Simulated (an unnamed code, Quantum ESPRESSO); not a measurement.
## N (P6_3/mmc): what a setting does to the phonons

Wanted: convergence of the phonon frequencies of N (P6_3/mmc).

Method: DFT LDA, scalar-relativistic, plane waves, PseudoDojo stringent norm-conserving pseudopotentials, in Quantum ESPRESSO 7.5.

This is a report of a sequence of runs, with most program output left out.

## (1) Set-up

It takes space group P6_3/mmc (No. 194, hexagonal). Conventional cell: a = 4.167 Å, b = 4.167 Å, c = 7.006 Å, α = 90.00°, β = 90.00°, γ = 120.00°. Nearest to N lie 1 N at 1.11 Å.

## (2) A first look

A cheap run with smearing and empty bands tells whether the crystal has a gap, which decides between fixed occupations and smearing later on.

Contents of probe.in:

```
&control
   calculation = 'scf'
   prefix = 'x'
   outdir = './tmp'
   pseudo_dir = './pseudo'
   tprnfor = .true.
   tstress = .true.
   verbosity = 'high'
/
&system
   ibrav = 0
   nat = 4
   ntyp = 1
   ecutwfc = 84.0
   occupations = 'smearing'
   smearing = 'gaussian'
   degauss = 0.01
/
&electrons
   conv_thr = 1.0d-07
   mixing_beta = 0.7
   electron_maxstep = 100
/
ATOMIC_SPECIES
 N      14.0070  N.upf
CELL_PARAMETERS angstrom
     4.167232810    0.000000000    0.000000000
    -2.083616410    3.608929480    0.000000000
     0.000000000    0.000000000    7.006003510
ATOMIC_POSITIONS crystal
 N      0.333333330   0.666666670   0.328930040
 N      0.333333330   0.666666670   0.171069960
 N      0.666666670   0.333333330   0.828930040
 N      0.666666670   0.333333330   0.671069960
K_POINTS automatic
 6 6 4 0 0 0
```

On the command line:

```sh
$ OMP_NUM_THREADS=1 mpirun -n 4 pw.x -nk 4 -in probe.in > probe.out
```

The job ended after 3.5 s (4 MPI ranks of AMD EPYC 9R45, shared host).

Read from the output:

| Property | Result |
| --- | --- |
| volume per atom | 26.34 Å³ |
| pressure | -1.72 GPa |
| gap on the k-mesh | 6.867 eV |

A gap of 6.9 eV opens on this mesh, so the crystal is taken as an insulator; the start stands at -1.7 GPa.

## (3) Relaxation

The relaxation runs at a cutoff a fifth above that of the response, since stress converges more slowly with the basis than frequencies do. Forces and stress are brought to rest with tight thresholds.

Contents of relax.in:

```
&control
   calculation = 'vc-relax'
   prefix = 'x'
   outdir = './tmp'
   pseudo_dir = './pseudo'
   tprnfor = .true.
   tstress = .true.
   forc_conv_thr = 2.0d-05
   etot_conv_thr = 1.0d-07
   nstep = 40
/
&system
   ibrav = 0
   nat = 4
   ntyp = 1
   ecutwfc = 101
   occupations = 'fixed'
   nbnd = 12
/
&electrons
   conv_thr = 1.0d-11
   mixing_beta = 0.7
   electron_maxstep = 100
/
&ions
/
&cell
   press_conv_thr = 0.2
/
ATOMIC_SPECIES
 N      14.0070  N.upf
CELL_PARAMETERS angstrom
     4.167232810    0.000000000    0.000000000
    -2.083616410    3.608929480    0.000000000
     0.000000000    0.000000000    7.006003510
ATOMIC_POSITIONS crystal
 N      0.333333330   0.666666670   0.328930040
 N      0.333333330   0.666666670   0.171069960
 N      0.666666670   0.333333330   0.828930040
 N      0.666666670   0.333333330   0.671069960
K_POINTS automatic
 6 6 4 0 0 0
```

On the command line:

```sh
$ OMP_NUM_THREADS=1 mpirun -n 4 pw.x -nk 4 -in relax.in > relax.out
```

It took 2.1 min on 4 MPI ranks; 8.4 min of CPU time.

Relaxation path (22 of 37):

| step | energy less that of the first step (eV) | largest force (eV/Å) | volume (Å³) |
| --- | --- | --- | --- |
| 1 | 0.0000 | 1.1443 | 105.37 |
| 3 | -0.0099 | 0.0778 | 105.24 |
| 4 | -0.0105 | 0.0315 | 105.01 |
| 6 | -0.0128 | 0.1803 | 104.13 |
| 8 | -0.0179 | 0.3586 | 102.13 |
| 10 | -0.0282 | 0.6711 | 97.70 |
| 11 | -0.0356 | 0.9546 | 93.77 |
| 13 | -0.0463 | 1.2638 | 86.82 |
| 15 | -0.0620 | 0.3307 | 82.08 |
| 16 | -0.0634 | 0.0016 | 80.29 |
| 18 | -0.0635 | 0.0489 | 79.92 |
| 20 | -0.0637 | 0.0907 | 79.53 |
| 22 | -0.0641 | 0.1529 | 78.80 |
| 23 | -0.0645 | 0.1975 | 78.20 |
| 25 | -0.0663 | 0.3209 | 76.09 |
| 27 | -0.0701 | 0.3968 | 71.69 |
| 28 | -0.0702 | 0.2208 | 69.55 |
| 30 | -0.0725 | 0.3212 | 72.27 |
| 32 | -0.0730 | 0.1458 | 73.10 |
| 34 | -0.0733 | 0.0517 | 73.16 |
| 35 | -0.0733 | 0.0022 | 73.13 |
| 37 | -0.0727 | 0.0001 | 73.14 |

| cell as run | before | after | change |
| --- | --- | --- | --- |
| a (Å) | 4.167 | 3.515 | -15.6 % |
| b (Å) | 4.167 | 3.515 | -15.6 % |
| c (Å) | 7.006 | 6.833 | -2.5 % |
| volume (Å³/atom) | 26.34 | 18.28 | -30.6 % |

The relaxed structure:

```xyz
4
Lattice="3.5155 0.0000 0.0000 -1.7577 3.0445 0.0000 0.0000 0.0000 6.8334" Properties=species:S:1:pos:R:3 pbc="T T T"
N     0.0000    2.0297    2.2573
N     0.0000    2.0297    1.1594
N     1.7577    1.0148    5.6740
N     1.7577    1.0148    4.5761
```

The last row of the table of steps is pw.x's closing run on a basis chosen anew for the final cell, so its energy can jump.

Numbers from this step:

* volume per atom: 18.28 Å³
* pressure: -0.005333 GPa
* gap on the k-mesh: 6.316 eV

The volume changes by -30.6 % from the cell with which this run began.

## (4) Ground state

The response is built on this ground state, so it is converged far tighter than an energy would need. With a gap, occupations are fixed, which also allows the response to an electric field.

Contents of scf.in:

```
&control
   calculation = 'scf'
   prefix = 'x'
   outdir = './tmp'
   pseudo_dir = './pseudo'
   tprnfor = .true.
   tstress = .true.
/
&system
   ibrav = 0
   nat = 4
   ntyp = 1
   ecutwfc = 84.0
   occupations = 'fixed'
   nbnd = 12
/
&electrons
   conv_thr = 1.0d-12
   mixing_beta = 0.7
   electron_maxstep = 100
/
ATOMIC_SPECIES
 N      14.0070  N.upf
CELL_PARAMETERS angstrom
     3.515473565    0.000000000    0.000000000
    -1.757736785    3.044489412    0.000000000
     0.000000000    0.000000000    6.833398920
ATOMIC_POSITIONS crystal
 N      0.333333333   0.666666667   0.330337501
 N      0.333333333   0.666666667   0.169662499
 N      0.666666667   0.333333333   0.830337501
 N      0.666666667   0.333333333   0.669662499
K_POINTS automatic
 6 6 4 0 0 0
```

On the command line:

```sh
$ OMP_NUM_THREADS=1 mpirun -n 4 pw.x -nk 4 -in scf.in > scf.out
```

Wall time 4 s (4 MPI ranks).

Read from the output:

```yaml
pressure: -0.002 GPa
```

The cell stands at -0.002 GPa, close enough for phonons.

## (5) Linear response at Γ

At q = 0 one unit cell holds all displacements; symmetry groups them into irreducible representations that are solved one by one. The response to a field gives ε∞ and the Born charges, which polar modes need.

Contents of ph.in:

```
phonons
&inputph
   prefix = 'x'
   outdir = './tmp'
   fildyn = 'g.dyn'
   tr2_ph = 1.0d-18
   epsil = .true.
/
0.000000000000 0.000000000000 0.000000000000
```

On the command line:

```sh
$ OMP_NUM_THREADS=1 mpirun -n 4 ph.x -nk 4 -in ph.in > ph.out
```

Run time: 73 s. Hardware: 4 MPI ranks; 4.8 min of CPU time.

Numbers from this step:

| Item | Value |
| --- | --- |
| miss of the charge sum rule | 6.80e-4 e |
| largest acoustic frequency at the zone centre before the sum rule | 1.65 cm⁻¹ |
| highest optical zone-centre mode (no LO-TO term) | 2365 cm⁻¹ |
| lowest optical zone-centre mode | -70.49 cm⁻¹ |
| mean high-frequency dielectric constant | 1.789 |

Born charge (rows field, columns displacement), before the sum rule (e), principal values of the symmetric part by kind of site:

| atom | atoms with these values | low | middle | high | mean |
| --- | --- | --- | --- | --- | --- |
| N1 | 4 | -0.0001 | 0.0002 | 0.0002 | 0.0001 |

In full for N1:

```
 0.0002  0.0000  0.0000
 0.0000  0.0002  0.0000
 0.0000  0.0000 -0.0001
```

High-frequency dielectric tensor:

```
1.67 0.00 0.00
0.00 1.67 0.00
0.00 0.00 2.04
```

The acoustic modes at Γ come out as far as 1.6 cm⁻¹ from zero, where they should vanish, a small numerical error; the Born charges miss their sum rule by 6.8e-4 e, which is good. The lowest optical mode is imaginary, 70i cm⁻¹, an instability at this level and on this k mesh.

## (6) Modes with the sum rule

A rigid shift of the crystal must cost nothing, but grids and finite bases break this; the acoustic sum rule is imposed before the matrix is diagonalised again.

Contents of dynmat.in:

```
&input
   fildyn = 'g.dyn'
   asr = 'crystal'
   fileig = 'dynmat.eig'
   lperm = .true.
/
```

On the command line:

```sh
$ dynmat.x -in dynmat.in > dynmat.out
```

Wall time 0.58 s (1 thread).

Unit eigenvectors of the mass-weighted matrix after the sum rule; no LO-TO term. Modes at Γ (negative means imaginary):

| mode | frequency (cm⁻¹) |
| --- | --- |
| 1 | -70.5 |
| 2 | -70.5 |
| 3 | 0.0 |
| 4 | 0.0 |
| 5 | 0.0 |
| 6 | 82.1 |
| 7 | 82.1 |
| 8 | 94.3 |
| 9 | 107.9 |
| 10 | 107.9 |
| 11 | 2363.4 |
| 12 | 2365.3 |

Displacements in mode 1 (-70.5 cm⁻¹), the largest set to 1:
```
N1  -0.04  1.00  0.00
N2   0.04 -1.00  0.00
N3   0.04 -1.00  0.00
N4  -0.04  1.00  0.00
```

Displacements in mode 9 (107.9 cm⁻¹), the largest set to 1:
```
N1  -0.08  1.00  0.00
N2   0.08 -1.00  0.00
N3  -0.08  1.00  0.00
N4   0.08 -1.00  0.00
```

The rule moves no optical mode by more than 0.1 cm⁻¹.

## (7) Response at one wavevector, tr2_ph 1e-08

tr2_ph bounds the squared change of the induced potential; errors in the frequencies go with its root.

It starts from a fresh copy of the ground state of step 4.

Contents of ph.in:

```
phonons
&inputph
   prefix = 'x'
   outdir = './tmp'
   fildyn = 's.dyn'
   tr2_ph = 1.0d-08
/
0.499999999988 0.288675135095 0.257227304169
```

On the command line:

```sh
$ OMP_NUM_THREADS=1 mpirun -n 4 ph.x -nk 4 -in ph.in > ph.out
```

The job ended after 50 s (4 MPI ranks; 3.3 min of CPU time).

## (8) Response at one wavevector, tr2_ph 1e-10

It starts from a fresh copy of the ground state of step 4.

ph.in, as its differences from that of step 7:

```diff
@@ -5,3 +5,3 @@
    fildyn = 's.dyn'
-   tr2_ph = 1.0d-08
+   tr2_ph = 1.0d-10
 /
```

It took 65 s on 4 MPI ranks; 4.3 min of CPU time.

## (9) Response at one wavevector, tr2_ph 1e-12

It starts from a fresh copy of the ground state of step 4.

ph.in, as its differences from that of step 8:

```diff
@@ -5,3 +5,3 @@
    fildyn = 's.dyn'
-   tr2_ph = 1.0d-10
+   tr2_ph = 1.0d-12
 /
```

The job ended after 79 s (4 MPI ranks; 5.2 min of CPU time).

## (10) Response at one wavevector, tr2_ph 1e-14

It starts from a fresh copy of the ground state of step 4.

ph.in, as its differences from that of step 9:

```diff
@@ -5,3 +5,3 @@
    fildyn = 's.dyn'
-   tr2_ph = 1.0d-12
+   tr2_ph = 1.0d-14
 /
```

Run time: 1.7 min. Hardware: 4 MPI ranks.

## (11) Response at one wavevector, tr2_ph 1e-16

It starts from a fresh copy of the ground state of step 4.

ph.in, as its differences from that of step 10:

```diff
@@ -5,3 +5,3 @@
    fildyn = 's.dyn'
-   tr2_ph = 1.0d-14
+   tr2_ph = 1.0d-16
 /
```

It took 1.9 min on 4 MPI ranks; 7.5 min of CPU time.

The highest mode lies at 2362.4 cm⁻¹, +0.1 from the run before, and the lowest at 51.0i cm⁻¹; 48 response iterations.

## (12) Response at one wavevector, tr2_ph 1e-18

It starts from a fresh copy of the ground state of step 4.

ph.in, as its differences from that of step 11:

```diff
@@ -5,3 +5,3 @@
    fildyn = 's.dyn'
-   tr2_ph = 1.0d-16
+   tr2_ph = 1.0d-18
 /
```

It took 2.3 min on 4 MPI ranks; 9.3 min of CPU time.

The highest mode lies at 2362.4 cm⁻¹, +0.0 from the run before, and the lowest at 50.8i cm⁻¹; 58 response iterations.

## (13) Response at one wavevector, tr2_ph 1e-20

It starts from a fresh copy of the ground state of step 4.

ph.in, as its differences from that of step 12:

```diff
@@ -5,3 +5,3 @@
    fildyn = 's.dyn'
-   tr2_ph = 1.0d-18
+   tr2_ph = 1.0d-20
 /
```

It took 2.5 min on 4 MPI ranks.

The highest mode lies at 2362.4 cm⁻¹, +0.0 from the run before, and the lowest at 50.8i cm⁻¹; 63 response iterations.

## (14) The series together: tr2_ph

No sum rule. Series, by row:

| tr2_ph | mode 1 (cm⁻¹) | mode 2 (cm⁻¹) | mode 3 (cm⁻¹) | mode 4 (cm⁻¹) | mode 5 (cm⁻¹) | mode 6 (cm⁻¹) | mode 7 (cm⁻¹) | mode 8 (cm⁻¹) | mode 9 (cm⁻¹) | mode 10 (cm⁻¹) | mode 11 (cm⁻¹) | mode 12 (cm⁻¹) | pressure (GPa) | CPU time (s) |
| --- | --- | --- | --- | --- | --- | --- | --- | --- | --- | --- | --- | --- | --- | --- |
| 1.00e-8 | -851.4 | -851.4 | -595.3 | -595.3 | -487.9 | -487.9 | 218.2 | 218.2 | 776.6 | 776.6 | 2335 | 2335 | 0 | 213.8 |
| 1.00e-10 | -379.3 | -379.3 | -251.8 | -251.8 | -183.2 | -183.2 | -105.8 | -105.8 | 205.3 | 205.3 | 2357 | 2357 | 0 | 273.7 |
| 1.00e-12 | -57.12 | -57.12 | -33.82 | -33.82 | 54.18 | 54.18 | 75.01 | 75.01 | 130.4 | 130.4 | 2362 | 2362 | 0 | 329.9 |
| 1.00e-14 | -50.7 | -50.7 | -13.04 | -13.04 | 60.02 | 60.02 | 100.4 | 100.4 | 102.4 | 102.4 | 2362 | 2362 | 0 | 425.2 |
| 1.00e-16 | -50.98 | -50.98 | 25.21 | 25.21 | 61.81 | 61.81 | 100 | 100 | 102.2 | 102.2 | 2362 | 2362 | 0 | 464.4 |
| 1.00e-18 | -50.75 | -50.75 | 23.6 | 23.6 | 61.56 | 61.56 | 99.83 | 99.83 | 102.2 | 102.2 | 2362 | 2362 | 0 | 570.8 |
| 1.00e-20 | -50.75 | -50.75 | 23.65 | 23.65 | 61.54 | 61.54 | 99.83 | 99.83 | 102.2 | 102.2 | 2362 | 2362 | 0 | 604.7 |

Shifts of the modes along the series. Frequency less that of the tightest run against log10 tr2_ph:

| log10 tr2_ph | mode 3 (cm⁻¹) | mode 5 (cm⁻¹) | mode 7 (cm⁻¹) | mode 9 (cm⁻¹) | mode 11 (cm⁻¹) |
| --- | --- | --- | --- | --- | --- |
| -20.00 | 0 | 0 | 0 | 0 | 0 |
| -18.00 | -0.05 | 0.02 | 0 | 0 | 0 |
| -16.00 | 1.56 | 0.27 | 0.22 | -0.07 | 0 |
| -14.00 | -36.7 | -1.52 | 0.53 | 0.13 | -0.07 |
| -12.00 | -57.5 | -7.36 | -24.8 | 28.1 | -0.25 |
| -10.00 | -275 | -245 | -206 | 103 | -5.4 |
| -8.00 | -619 | -549 | 118 | 674 | -26.9 |

The modes lie up to 800.7 cm⁻¹ from the reference run of the series, and 0.05 cm⁻¹ in the run next to it.

## (15) Self-consistent run for the response, k mesh 2×2×1

The response is a sum over the zone, so the k mesh is scanned at a fixed cell.

scf.in, as its differences from that of step 4:

```diff
@@ -33,2 +33,2 @@
 K_POINTS automatic
- 6 6 4 0 0 0
+ 2 2 1 0 0 0
```

On the command line:

```sh
$ OMP_NUM_THREADS=1 mpirun -n 4 pw.x -nk 2 -in scf.in > scf.out
```

Elapsed: 1.3 s, on 4 MPI ranks; 4.3 s of CPU time.

## (16) Response at one wavevector, k mesh 2×2×1

It starts from a fresh copy of the ground state of step 15.

ph.in, as its differences from that of step 13:

```diff
@@ -5,3 +5,3 @@
    fildyn = 's.dyn'
-   tr2_ph = 1.0d-20
+   tr2_ph = 1.0d-18
 /
```

On the command line:

```sh
$ OMP_NUM_THREADS=1 mpirun -n 4 ph.x -nk 2 -in ph.in > ph.out
```

Run time: 18 s. Hardware: 4 MPI ranks.

## (17) Ground state, k mesh 3×3×2

scf.in, as its differences from that of step 15:

```diff
@@ -33,2 +33,2 @@
 K_POINTS automatic
- 2 2 1 0 0 0
+ 3 3 2 0 0 0
```

On the command line:

```sh
$ OMP_NUM_THREADS=1 mpirun -n 4 pw.x -nk 4 -in scf.in > scf.out
```

Elapsed: 2.4 s, on 4 MPI ranks; 8.7 s of CPU time.

## (18) Response at one wavevector, k mesh 3×3×2

It starts from a fresh copy of the ground state of step 17.

ph.in is that of step 16.

On the command line:

```sh
$ OMP_NUM_THREADS=1 mpirun -n 4 ph.x -nk 4 -in ph.in > ph.out
```

Run time: 33 s. Hardware: 4 MPI ranks; 2.1 min of CPU time.

## (19) Ground state, k mesh 4×4×3

scf.in, as its differences from that of step 17:

```diff
@@ -33,2 +33,2 @@
 K_POINTS automatic
- 3 3 2 0 0 0
+ 4 4 3 0 0 0
```

On the command line:

```sh
$ OMP_NUM_THREADS=1 mpirun -n 4 pw.x -nk 4 -in scf.in > scf.out
```

Elapsed: 2.4 s, on 4 MPI ranks; 8.7 s of CPU time.

## (20) Response at one wavevector, k mesh 4×4×3

It starts from a fresh copy of the ground state of step 19.

ph.in is that of step 18.

On the command line:

```sh
$ OMP_NUM_THREADS=1 mpirun -n 4 ph.x -nk 4 -in ph.in > ph.out
```

Elapsed: 58 s, on 4 MPI ranks.

## (21) Response at one wavevector, k mesh 6×6×4

It starts from a fresh copy of the ground state of step 4.

ph.in is that of step 20.

Wall time 2.3 min (4 MPI ranks); 9.1 min of CPU time.

The highest mode lies at 2362.4 cm⁻¹, -0.0 from the run before, and the lowest at 50.8i cm⁻¹.

## (22) Ground state, k mesh 8×8×5

scf.in, as its differences from that of step 19:

```diff
@@ -33,2 +33,2 @@
 K_POINTS automatic
- 4 4 3 0 0 0
+ 8 8 5 0 0 0
```

On the command line:

```sh
$ OMP_NUM_THREADS=1 mpirun -n 4 pw.x -nk 4 -in scf.in > scf.out
```

Elapsed: 4.7 s, on 4 MPI ranks; 18 s of CPU time.

## (23) Response at one wavevector, k mesh 8×8×5

It starts from a fresh copy of the ground state of step 22.

ph.in is that of step 21.

On the command line:

```sh
$ OMP_NUM_THREADS=1 mpirun -n 4 ph.x -nk 4 -in ph.in > ph.out
```

Run time: 3.5 min. Hardware: 4 MPI ranks; 14 min of CPU time.

The highest mode lies at 2362.4 cm⁻¹, +0.0 from the run before, and the lowest at 50.8i cm⁻¹.

## (24) Ground state, k mesh 10×10×7

scf.in, as its differences from that of step 22:

```diff
@@ -33,2 +33,2 @@
 K_POINTS automatic
- 8 8 5 0 0 0
+ 10 10 7 0 0 0
```

On the command line:

```sh
$ OMP_NUM_THREADS=1 mpirun -n 4 pw.x -nk 4 -in scf.in > scf.out
```

Wall time 7.1 s (4 MPI ranks).

(Continued in part 2 of 2.)

[Host names and launcher messages were left out of these logs when they were recorded.]

[Logs are printed without paths, hosts, clocks, repeated set-up lines and the standing remarks that a program may print on its own settings, such as how far it seeks lower states.]

[Hosts, paths, dates, database ids (printed as entryN), source tags and the programs' standing remarks are cut or masked in the printed files.]
